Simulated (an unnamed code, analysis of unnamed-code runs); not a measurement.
# MgB2C2 (Pnnm): V_C, q = +1

One charge state (+1) of a vacancy in MgB2C2 (Pnnm), run in a cell of 60 host atoms with 1 C taken out.

Method: plane-wave PAW DFT, PBEsol; relaxation and single points of a defect supercell at fixed charge in a uniform background, in the unnamed code.

**1. The structure**

The cell holds 59 atoms: 12 Mg, 24 B and 23 C. Cell: a = 8.528 Å, b = 8.528 Å, c = 8.298 Å, α = 90.0°, β = 90.0°, γ = 65.6°. It derives from MgB2C2 (space group Pnnm). Nearest the centre at fractional (0.503, 0.718, 0.500): B28 at 1.57 Å, B48 at 1.59 Å, B29 at 1.59 Å, Mg43 at 2.33 Å, Mg24 at 2.33 Å, Mg22 at 2.39 Å, C59 at 2.72 Å, C39 at 2.72 Å. The cell carries charge +1.

Known beforehand: the electronic dielectric constant, (10.49, 6.47, 9.36), and the static one, (15.97, 10.30, 13.23), from a response run on this crystal (DFPT, PBEsol) at that run's own cell.

The cell's shortest repeat is 8.3 Å.

The total moment is held at 1 μB.

**2. Relaxation, PBEsol**

Each atom starts 0.05 Å or so off its site in a random direction: a symmetric start keeps its symmetry, and would miss off-centre moves and Jahn–Teller distortions. Forces are taken at the zone centre alone. The cell holds 1 electron fewer than the neutral one, with a uniform background that keeps it neutral on the whole. The electron count is odd, so at least one spin is unpaired; this run locks the moment at 1 μB.

File qp1_M1.relax_smeared/input.yaml:

```yaml
crystal:
  lattice:
    - [4.61713647, 7.17054466, 0.0]
    - [-4.61713647, 7.17054466, 0.0]
    - [0.0, 0.0, 8.29776874]
  atoms:
    - { symbol: Mg, position: [0.0, 0.5, 0.16666667] }
    - { symbol: Mg, position: [0.5, 0.0, 0.16666667] }
    - { symbol: Mg, position: [0.0, 0.0, 0.0] }
    - { symbol: Mg, position: [0.5, 0.5, 0.0] }
    - { symbol: B, position: [0.30686821, 0.42273103, 0.16666667] }
    - { symbol: B, position: [0.80686821, 0.92273103, 0.16666667] }
    - { symbol: B, position: [0.19313179, 0.07726897, 0.16666667] }
    - { symbol: B, position: [0.69313179, 0.57726897, 0.16666667] }
    - { symbol: B, position: [0.42273103, 0.80686821, 0.0] }
    - { symbol: B, position: [0.92273103, 0.30686821, 0.0] }
    - { symbol: B, position: [0.07726897, 0.69313179, 0.0] }
    - { symbol: B, position: [0.57726897, 0.19313179, 0.0] }
    - { symbol: C, position: [0.002565, 0.21825059, 0.16666667] }
    - { symbol: C, position: [0.502565, 0.71825059, 0.16666667] }
    - { symbol: C, position: [0.497435, 0.28174941, 0.16666667] }
    - { symbol: C, position: [0.997435, 0.78174941, 0.16666667] }
    - { symbol: C, position: [0.21825059, 0.502565, 0.0] }
    - { symbol: C, position: [0.71825059, 0.002565, 0.0] }
    - { symbol: C, position: [0.28174941, 0.997435, 0.0] }
    - { symbol: C, position: [0.78174941, 0.497435, 0.0] }
    - { symbol: Mg, position: [0.0, 0.5, 0.5] }
    - { symbol: Mg, position: [0.5, 0.0, 0.5] }
    - { symbol: Mg, position: [0.0, 0.0, 0.33333333] }
    - { symbol: Mg, position: [0.5, 0.5, 0.33333333] }
    - { symbol: B, position: [0.30686821, 0.42273103, 0.5] }
    - { symbol: B, position: [0.80686821, 0.92273103, 0.5] }
    - { symbol: B, position: [0.19313179, 0.07726897, 0.5] }
    - { symbol: B, position: [0.69313179, 0.57726897, 0.5] }
    - { symbol: B, position: [0.42273103, 0.80686821, 0.33333333] }
    - { symbol: B, position: [0.92273103, 0.30686821, 0.33333333] }
    - { symbol: B, position: [0.07726897, 0.69313179, 0.33333333] }
    - { symbol: B, position: [0.57726897, 0.19313179, 0.33333333] }
    - { symbol: C, position: [0.002565, 0.21825059, 0.5] }
    - { symbol: C, position: [0.497435, 0.28174941, 0.5] }
    - { symbol: C, position: [0.997435, 0.78174941, 0.5] }
    - { symbol: C, position: [0.21825059, 0.502565, 0.33333333] }
    - { symbol: C, position: [0.71825059, 0.002565, 0.33333333] }
    - { symbol: C, position: [0.28174941, 0.997435, 0.33333333] }
    - { symbol: C, position: [0.78174941, 0.497435, 0.33333333] }
    - { symbol: Mg, position: [0.0, 0.5, 0.83333333] }
    - { symbol: Mg, position: [0.5, 0.0, 0.83333333] }
    - { symbol: Mg, position: [0.0, 0.0, 0.66666667] }
    - { symbol: Mg, position: [0.5, 0.5, 0.66666667] }
    - { symbol: B, position: [0.30686821, 0.42273103, 0.83333333] }
    - { symbol: B, position: [0.80686821, 0.92273103, 0.83333333] }
    - { symbol: B, position: [0.19313179, 0.07726897, 0.83333333] }
    - { symbol: B, position: [0.69313179, 0.57726897, 0.83333333] }
    - { symbol: B, position: [0.42273103, 0.80686821, 0.66666667] }
    - { symbol: B, position: [0.92273103, 0.30686821, 0.66666667] }
    - { symbol: B, position: [0.07726897, 0.69313179, 0.66666667] }
    - { symbol: B, position: [0.57726897, 0.19313179, 0.66666667] }
    - { symbol: C, position: [0.002565, 0.21825059, 0.83333333] }
    - { symbol: C, position: [0.502565, 0.71825059, 0.83333333] }
    - { symbol: C, position: [0.497435, 0.28174941, 0.83333333] }
    - { symbol: C, position: [0.997435, 0.78174941, 0.83333333] }
    - { symbol: C, position: [0.21825059, 0.502565, 0.66666667] }
    - { symbol: C, position: [0.71825059, 0.002565, 0.66666667] }
    - { symbol: C, position: [0.28174941, 0.997435, 0.66666667] }
    - { symbol: C, position: [0.78174941, 0.497435, 0.66666667] }
  host:
    repeats: [1, 1, 3]
    atoms:
      - { symbol: Mg, position: [0.0, 0.5, 0.5] }
      - { symbol: Mg, position: [0.5, 0.0, 0.5] }
      # ... 18 more atoms of the perfect host
total_charge: 1
basis:
  ecutwfc: 420
  xc_grid: 2
hamiltonian:
  xc: pbesol
  pseudopotentials: { kind: paw, paw: { folder: soft_1 }, xc_functional: pbe }
kpoints:
  mp_grid: { grid: [1, 1, 1] }
magnetization:
  spin_polarized: true
  initial_magnetization: 1
  spin_locking: { lock_magnetization: hard }
scf:
  occupations: { method: fermi_dirac, width: 0.01 }
  max_iter: 60
output:
  forces: true
  charged_corrections:
    epsilon: [10.49, 6.47, 9.36]
    static_epsilon: [15.97, 10.3, 13.23]
    defect_position: [0.502565, 0.718251, 0.5]
relax:
  f_tol: 0.01
  max_steps: 80
  random_displacement: { amplitude: 0.05, seed: 3043 }
checkpoint:
  write: "../qp1_M1.relax_smeared.run"
  compress: false
  write_wavefunctions: true
  write_every: 100000
```

Launch:

```bash
$ dft run input.yaml --threads 4 --pin off --max-ram 7536MiB --backend cpu --events-out ev --progress --plain --runs-dir out
```

Numbers of over 12 decimals in the logs are rounded to 6 here.

Output:

```text
[... repeated set-up lines and file paths are left out, and long positions are rounded to six places ...]
Engine: dft, aarch64-unknown-linux-gnu
Pseudopotentials: kind: paw
Pseudopotential: Mg, paw, valence charge 10, recommended cutoff 420 eV (normal), soft_1/Mg.paw
Pseudopotential: B, paw, valence charge 3, recommended cutoff 420 eV (normal), soft_1/B.paw
Pseudopotential: C, paw, valence charge 4, recommended cutoff 420 eV (normal), soft_1/C.paw
Functional definition: PBEsol
  exchange = pbesol_x
  correlation = pbesol_c
Crystal: 59 atoms, lattice volume = 549.435 Å³
Basis set: ecut = 420 eV, 10723 PW (Γ), exchange–correlation on 120×120×120 points (8 copies of the dense FFT grid, shifted against one another)
Bands: 201, of which v1, the nominal top of the filled ones, is band 142 counted from 1 (141 counted from 0)
Symmetry: 1 space group operations
k-points: 1
Non-local potential: Mg, projectors of the file, l = 0: 3, l = 1: 2, l = 2: 1
Non-local potential: B, projectors of the file, l = 0: 2, l = 1: 2, l = 2: 1
Non-local potential: C, projectors of the file, l = 0: 2, l = 1: 2, l = 2: 1
PAW form: soft (Blöchl's): semilocal exchange-correlation on the pseudo side does not see the compensation charge
PAW frozen core: Mg, regenerated for the run's functional, and the local potential with it (the file was generated under x = pbe(κ = 0.804, μ = 0.219515), c = pbe(β = 0.066725))
PAW frozen core: B, regenerated for the run's functional, and the local potential with it (the file was generated under x = pbe(κ = 0.804, μ = 0.219515), c = pbe(β = 0.066725))
PAW frozen core: C, regenerated for the run's functional, and the local potential with it (the file was generated under x = pbe(κ = 0.804, μ = 0.219515), c = pbe(β = 0.066725))
PAW one-centre angular grid: Mg, 110 points (default); XC on 64 Gauss nodes
PAW one-centre angular grid: B, 110 points (default); XC on 64 Gauss nodes
PAW one-centre angular grid: C, 110 points (default); XC on 64 Gauss nodes
Initial density: superposition of atomic densities (chi_scale 0.1, normalization cell, long waves kept (reshape's long-wave potential 0.10 eV rms))
Starting moments: Σ|m| = 1 μB on 59 of 59 sites
Initial wavefunctions: pseudopotential atomic-orbital guess
Functional: x = pbesol(κ = 0.804, μ = 0.123457), c = pbesol(β = 0.046)
SCF iter   1: F=—  HF=-32320.927026 eV  |F-HF|=—  |Δ(HF+E_count)|=         —  Δρ=5.53e-2 (↑5.36e-2 ↓5.53e-2)  dr2=8.03e1  dr2_m=2.76e-2  M=1.000 μB ∫|m|=1.007 μB  β_m=0.30  ethr=3.10e-3  ⟨swp⟩=6.0  Hψ=1760  notcnv=0  defer=35
preconditioner: auto → Resta (q_TF=auto, 2.443 Å⁻¹)  ε∞=3.9  [insulator: Δε(μ)=0.295 eV  Ē_g=12.827 eV  σ=0.010 eV  W_gap=1.00  n_scr=148 (ndim 8)  ℏωp=21.7 eV  f_vac=0.000  D(μ)=0.00/eV (n_scr^D=0)  ε∞_Penn≈3.9]
spin=Collinear: Resta preconditioning applied to the charge; magnetization (m = ρ↑ − ρ↓) channel mixes plain (no charge-response kernel on spin).
SCF iter   2: F=—  HF=-32305.152232 eV  |F-HF|=—  |Δ(HF+E_count)|=    1.58e1  Δρ=3.54e-2 (↑3.42e-2 ↓3.54e-2)  dr2=3.18e1  dr2_m=1.47e-2  M=1.000 μB ∫|m|=1.017 μB  β_m=0.53  ethr=3.10e-3  ⟨swp⟩=2.0  Hψ=646  notcnv=0  defer=108
SCF iter   3: F=—  HF=-32294.647728 eV  |F-HF|=—  |Δ(HF+E_count)|=    1.05e1  Δρ=7.50e-3 (↑7.31e-3 ↓7.50e-3)  dr2=1.48e0  dr2_m=2.42e-3  M=1.000 μB ∫|m|=1.138 μB  β_m=0.66  ethr=3.10e-3  ⟨swp⟩=3.0  Hψ=583  notcnv=0  defer=107
SCF iter   4: F=—  HF=-32294.239130 eV  |F-HF|=—  |Δ(HF+E_count)|=   4.09e-1  Δρ=1.65e-3 (↑1.64e-3 ↓1.65e-3)  dr2=9.33e-2  dr2_m=2.87e-4  M=1.000 μB ∫|m|=1.167 μB  β_m=0.77  ethr=5.23e-4  ⟨swp⟩=2.0  Hψ=612  notcnv=0  defer=107
SCF iter   5: F=—  HF=-32294.238505 eV  |F-HF|=—  |Δ(HF+E_count)|=   6.25e-4  Δρ=6.96e-4 (↑6.96e-4 ↓6.61e-4)  dr2=1.88e-2  dr2_m=6.10e-5  M=1.000 μB ∫|m|=1.182 μB  β_m=0.81  ethr=3.30e-5  ⟨swp⟩=3.5  Hψ=474  notcnv=0  defer=107
SCF iter   6: F=—  HF=-32294.239552 eV  |F-HF|=—  |Δ(HF+E_count)|=   1.05e-3  Δρ=2.05e-4 (↑2.05e-4 ↓1.92e-4)  dr2=1.21e-3  dr2_m=7.39e-6  M=1.000 μB ∫|m|=1.188 μB  β_m=0.85  ethr=6.63e-6  ⟨swp⟩=3.0  Hψ=461  notcnv=0  defer=107
SCF iter   7: F=—  HF=-32294.240158 eV  |F-HF|=—  |Δ(HF+E_count)|=   6.06e-4  Δρ=7.48e-5 (↑7.48e-5 ↓7.47e-5)  dr2=1.76e-4  dr2_m=7.27e-7  M=1.000 μB ∫|m|=1.190 μB  β_m=0.88  ethr=4.26e-7  ⟨swp⟩=2.0  Hψ=549  notcnv=0  defer=107
SCF iter   8: F=—  HF=-32294.240205 eV  |F-HF|=—  |Δ(HF+E_count)|=   4.63e-5  Δρ=2.51e-5 (↑2.51e-5 ↓2.47e-5)  dr2=2.10e-5  dr2_m=5.62e-8  M=1.000 μB ∫|m|=1.190 μB  β_m=0.83  ethr=6.23e-8  ⟨swp⟩=2.0  Hψ=476  notcnv=0  defer=107
SCF iter   9: F=—  HF=-32294.240205 eV  |F-HF|=—  |Δ(HF+E_count)|=   8.00e-7  Δρ=5.60e-6 (↑5.60e-6 ↓5.17e-6)  dr2=7.99e-7  dr2_m=7.95e-9  M=1.000 μB ∫|m|=1.190 μB  β_m=0.89  ethr=8.83e-10  ⟨swp⟩=3.0  Hψ=1167  notcnv=0
SCF iter  10: F=-32294.240206 eV  HF=-32294.240206 eV  |F-HF|=7.88e-8  |Δ(HF+E_count)|=   4.52e-7  Δρ=1.96e-6 (↑1.96e-6 ↓1.85e-6)  dr2=1.59e-7  dr2_m=7.81e-10  M=1.000 μB ∫|m|=1.190 μB  ethr=2.82e-10  ⟨swp⟩=3.0  Hψ=820  notcnv=0
SCF 1 converged in 10 iterations: F = -32294.240206 eV  dr2 = 1.59e-7
  greatest PAW one-centre occupation: 1.000 electrons in one spin orbital (limit 2), on the Mg atom at site 23 (counted from 0), in its partial waves of l = 0
relax step   1: F+E_penalty+E_count = -32294.24020586 eV  Δ(F+E_penalty+E_count) = +0.000e0 eV  max|allowed force component| = 2.881e0 eV/Å  Δτ_max = 0.0000 Å  (10 SCF iters, dr2 threshold 2.50e-6 eV, accepted)
[... the SCF cycles and remarks between the steps are left out from here to the last step ...]
relax step   2: F+E_penalty+E_count = -32295.99099520 eV  Δ(F+E_penalty+E_count) = -1.751e0 eV  max|allowed force component| = 1.516e0 eV/Å  Δτ_max = 0.0897 Å  (6 SCF iters, dr2 threshold 1.00e-4 eV, accepted)
relax step   3: F+E_penalty+E_count = -32296.16376456 eV  Δ(F+E_penalty+E_count) = -1.728e-1 eV  max|allowed force component| = 7.636e-1 eV/Å  Δτ_max = 0.2000 Å  (6 SCF iters, dr2 threshold 1.00e-4 eV, accepted)
relax step   4: F+E_penalty+E_count = -32296.52063868 eV  Δ(F+E_penalty+E_count) = -3.569e-1 eV  max|allowed force component| = 2.134e-1 eV/Å  Δτ_max = 0.1311 Å  (6 SCF iters, dr2 threshold 1.00e-4 eV, accepted)
relax step   5: F+E_penalty+E_count = -32296.54512643 eV  Δ(F+E_penalty+E_count) = -2.449e-2 eV  max|allowed force component| = 9.536e-2 eV/Å  Δτ_max = 0.0307 Å  (6 SCF iters, dr2 threshold 3.56e-6 eV, accepted)
relax step   6: F+E_penalty+E_count = -32296.54951195 eV  Δ(F+E_penalty+E_count) = -4.386e-3 eV  max|allowed force component| = 4.056e-2 eV/Å  Δτ_max = 0.0117 Å  (6 SCF iters, dr2 threshold 7.10e-7 eV, accepted)
relax step   7: F+E_penalty+E_count = -32296.55057123 eV  Δ(F+E_penalty+E_count) = -1.059e-3 eV  max|allowed force component| = 1.593e-2 eV/Å  Δτ_max = 0.0207 Å  (6 SCF iters, dr2 threshold 2.98e-7 eV, accepted)
relax step   8: F+E_penalty+E_count = -32296.55059306 eV  Δ(F+E_penalty+E_count) = -2.183e-5 eV  max|allowed force component| = 1.340e-2 eV/Å  Δτ_max = 0.0032 Å  (5 SCF iters, accepted)
SCF iter   1: F=—  HF=-32296.550622 eV  |F-HF|=—  |Δ(HF+E_count)|=         —  Δρ=1.08e-4 (↑1.05e-4 ↓1.08e-4)  dr2=2.61e-4  dr2_m=1.86e-7  M=1.000 μB ∫|m|=1.192 μB  β_m=0.30  ethr=6.66e-7  ⟨swp⟩=4.0  Hψ=852  notcnv=0  defer=108
SCF iter   2: F=—  HF=-32296.550575 eV  |F-HF|=—  |Δ(HF+E_count)|=   4.75e-5  Δρ=7.41e-5 (↑7.20e-5 ↓7.41e-5)  dr2=1.14e-4  dr2_m=9.05e-8  M=1.000 μB ∫|m|=1.192 μB  β_m=0.60  ethr=9.22e-8  ⟨swp⟩=1.0  Hψ=464  notcnv=0  defer=108
SCF iter   3: F=—  HF=-32296.550546 eV  |F-HF|=—  |Δ(HF+E_count)|=   2.89e-5  Δρ=7.63e-6 (↑7.63e-6 ↓7.58e-6)  dr2=8.73e-7  dr2_m=4.52e-9  M=1.000 μB ∫|m|=1.192 μB  β_m=0.67  ethr=4.02e-8  ⟨swp⟩=2.0  Hψ=477  notcnv=0  defer=108
SCF iter   4: F=—  HF=-32296.550732 eV  |F-HF|=—  |Δ(HF+E_count)|=   1.87e-4  Δρ=2.53e-6 (↑2.53e-6 ↓2.51e-6)  dr2=1.12e-7  dr2_m=5.69e-10  M=1.000 μB ∫|m|=1.192 μB  β_m=0.77  ethr=3.53e-11  ⟨swp⟩=4.0  Hψ=1163  notcnv=0
SCF iter   5: F=-32296.550732 eV  HF=-32296.550732 eV  |F-HF|=1.42e-9  |Δ(HF+E_count)|=   4.82e-9  Δρ=5.60e-7 (↑5.36e-7 ↓5.60e-7)  dr2=8.75e-9  dr2_m=3.54e-11  M=1.000 μB ∫|m|=1.192 μB  ethr=3.53e-11  ⟨swp⟩=3.0  Hψ=937  notcnv=0
SCF 9 converged in 5 iterations: F = -32296.550732 eV  dr2 = 8.75e-9
relax step   9: F+E_penalty+E_count = -32296.55073240 eV  Δ(F+E_penalty+E_count) = -1.393e-4 eV  max|allowed force component| = 3.111e-3 eV/Å  Δτ_max = 0.0017 Å  (5 SCF iters, accepted)
NSCF: frozen V_eff on 1 k-points
the band table was solved once a step of the walk had ended and its energy, with any forces and stress, was formed, with the checks that follow a solve (1833 applications of the Hamiltonian). They found nothing against the state; [...]
SCF converged after 5 iterations
Magnetization: 1.0000 μB (142.0000 up, 141.0000 down)
Absolute magnetization: 1.1917 μB (∫|ρ↑−ρ↓|, with the PAW one-centre terms)
Spin contamination: 0.0034 ħ² per cell (⟨S²⟩ above its minimum at these occupations)
Per-site moments (μB) at R_I (Å): [(0.00483175, 0.950633), (0.00169916, 0.943442), (0.00200237, 0.953267), [... 56 left out ...]
Free energy (F): -32296.550732 eV
Harris-Foulkes:  -32296.550732 eV  (|F-HF|=1.42e-9)
Internal energy: -32296.550732 eV  (E = F + TS)
E sigma→0 (E₀):  -32296.550732 eV
Fermi energy:    8.682956 (↑ 8.941936, ↓ 8.174252) eV
--- Per-component energies (eV) ---
  E_band       = -3711.458818
  E_kinetic    = 4044.602861
  E_local      = -23675.710086  (includes V_loc(G=0)·N_el)
  E_nonlocal   = 3075.049289
  E_hartree    = 8122.310827
  E_xc         = -2176.767710
  E_vxc        = -2668.275531  (∫ρ·V_xc dr)
  E_paw        = -7479.444655  (= ΣΔE_a)
  E_vpaw       = -731.747194  (= ΣTr[D̂ρ^β])
  E_aug_tail   = -0.001023  (compensation charges beyond the density's cutoff)
  E_ewald      = -14208.134956
  E_core_change = 1.544721  (= ΣΔE_core)
  E_smearing   = -0.000000  (= −TS)
  E_closure    = 0.000000  (closes the sum)
  E_deformation_potential = 16.359263  (in the stress; not in F)
  Σ components = -32296.550732   (vs F -32296.550732, Δ=0.00e0)
--- Forces (eV/Å), atoms counted from 1 ---
  atom   1  Mg    -0.00015087     0.00002327    -0.00013734
  atom   2  Mg     0.00015390    -0.00097846     0.00049767
  [... 19 atoms left out ...]
  atom  22  Mg     0.00133257    -0.00117941     0.00020489
  [... 1 atom left out ...]
  atom  24  Mg    -0.00025400     0.00038076     0.00111771
  [... 3 atoms left out ...]
  atom  28  B      0.00101281     0.00101530     0.00030848
  atom  29  B     -0.00110248    -0.00059720     0.00007292
  [... 8 atoms left out ...]
  atom  38  C      0.00220441    -0.00042033    -0.00019405
  atom  39  C     -0.00153596     0.00052178     0.00091742
  [... 3 atoms left out ...]
  atom  43  Mg    -0.00011715     0.00025602    -0.00108384
  [... 4 atoms left out ...]
  atom  48  B     -0.00115701    -0.00085011    -0.00066929
  [... 9 atoms left out ...]
  atom  58  C      0.00160986    -0.00047920     0.00020589
  atom  59  C     -0.00120990     0.00076974    -0.00069473
  max |Σ_I F_I| component: 1.15e-4 eV/Å
--- Charged-cell corrections in eV (Makov–Payne, q = +1.000 e, ε = [15.970, 10.300, 13.230]) ---
  F (periodic)     = -32296.550732  (uncorrected; the corrections below are reported, never added to it)
  E_corr1          = +0.193788  (monopole, q²α_M/2ε̄L, of the cell on which ε is isotropic)
  F Makov-Payne    = -32296.356944  (F + E_corr1; no measured alignment; for a localised charge, not one spread in a band: unchecked)
  no potential alignment in this run, which stands beside a crystal: run the host's input off dft write-host-input, and read the two finished runs by dft place-levels (neither reads a slab, a wire or a sheet, whose cell leaves a vacuum)
--- Band table (eV) ---
  k-point 0 ↑: bands = ["-66.9438", "-66.9397", "-66.8845", "-66.8811", [... 193 left out ...] "16.7205", "16.7437", "16.8372", "16.8826"]
  k-point 0 ↓: bands = ["-66.9433", "-66.9392", "-66.8798", "-66.8752", [... 193 left out ...] "16.7349", "16.7924", "16.8513", "16.9051"]
--- Relaxed structure (9 steps of the walk, 9 accepted, 0 SCFs on fresh bases) ---
  F+E_penalty+E_count = -32296.55073240 eV   max|allowed force component| = 3.111e-3 eV/Å
  atoms:
    - { symbol: Mg, position: [0.002116, 0.502559, 0.165073] }
    - { symbol: Mg, position: [0.500596, 0.004014, 0.164991] }
    [... 19 atoms left out ...]
    - { symbol: Mg, position: [0.508452, -0.015750, 0.499195] }
    [... 1 atom left out ...]
    - { symbol: Mg, position: [0.502539, 0.496444, 0.333696] }
    [... 3 atoms left out ...]
    - { symbol: B, position: [0.695124, 0.576831, 0.499190] }
    - { symbol: B, position: [0.418991, 0.808730, 0.315562] }
    [... 8 atoms left out ...]
    - { symbol: C, position: [0.281521, 0.988886, 0.334665] }
    - { symbol: C, position: [0.776620, 0.499396, 0.333373] }
    [... 3 atoms left out ...]
    - { symbol: Mg, position: [0.502535, 0.496451, 0.664693] }
    [... 4 atoms left out ...]
    - { symbol: B, position: [0.418985, 0.808738, 0.682842] }
    [... 9 atoms left out ...]
    - { symbol: C, position: [0.281521, 0.988889, 0.663730] }
    - { symbol: C, position: [0.776614, 0.499400, 0.665012] }
```

It took 33 s on 4 threads of Arm Neoverse V2, shared host; peak memory 0.96 GiB.

Relaxation path:

| step | energy less that of the first step (eV) | largest force component (eV/Å) |
| --- | --- | --- |
| 1 | 0.0000 | 2.8814 |
| 2 | -1.7508 | 1.5164 |
| 3 | -1.9236 | 0.7636 |
| 4 | -2.2804 | 0.2134 |
| 5 | -2.3049 | 0.0954 |
| 6 | -2.3093 | 0.0406 |
| 7 | -2.3104 | 0.0159 |
| 8 | -2.3104 | 0.0134 |
| 9 | -2.3105 | 0.0031 |

The atoms that moved most (Å, from the sites as typed, ahead of the random displacement, the mean shift of all atoms taken out):

| atom | dx | dy | dz | length |
| --- | --- | --- | --- | --- |
| B48 | -0.027 | -0.014 | 0.141 | 0.144 |
| B29 | -0.026 | -0.014 | -0.141 | 0.144 |
| Mg22 | 0.111 | -0.053 | 0.000 | 0.123 |
| C38 | 0.038 | -0.063 | 0.018 | 0.076 |
| C58 | 0.038 | -0.063 | -0.018 | 0.076 |
| Mg23 | -0.055 | -0.029 | -0.004 | 0.063 |
| Mg42 | -0.055 | -0.029 | 0.004 | 0.063 |
| B10 | 0.039 | 0.044 | 0.000 | 0.059 |

The largest force component ends at 0.0031 eV/Å, within the tolerance of 0.01 eV/Å. The energy fell by 2.31 eV, counted from the randomly displaced start.

The atoms nearest to the centre after the run:

| atom | distance (Å) |
| --- | --- |
| B28 | 1.585 |
| B48 | 1.718 |
| B29 | 1.729 |
| Mg22 | 2.290 |
| Mg43 | 2.334 |
| Mg24 | 2.342 |
| C58 | 2.669 |
| C38 | 2.676 |
| C59 | 2.685 |
| C39 | 2.692 |

[end of part 1 of 2]

[Logs are printed without paths, hosts, clocks, repeated set-up lines and the standing remarks that a program may print on its own settings, such as how far it seeks lower states.]

[Hosts, paths, dates, database ids (printed as entryN), source tags and the programs' standing remarks are cut or masked in the printed files.]

[A defect's name tells the site on which it was built; relaxed atoms can leave that site.]

[For some hosts the program warned that the k-mesh of the response run may be too coarse for force constants and the static dielectric constant; such warnings are not shown here.]
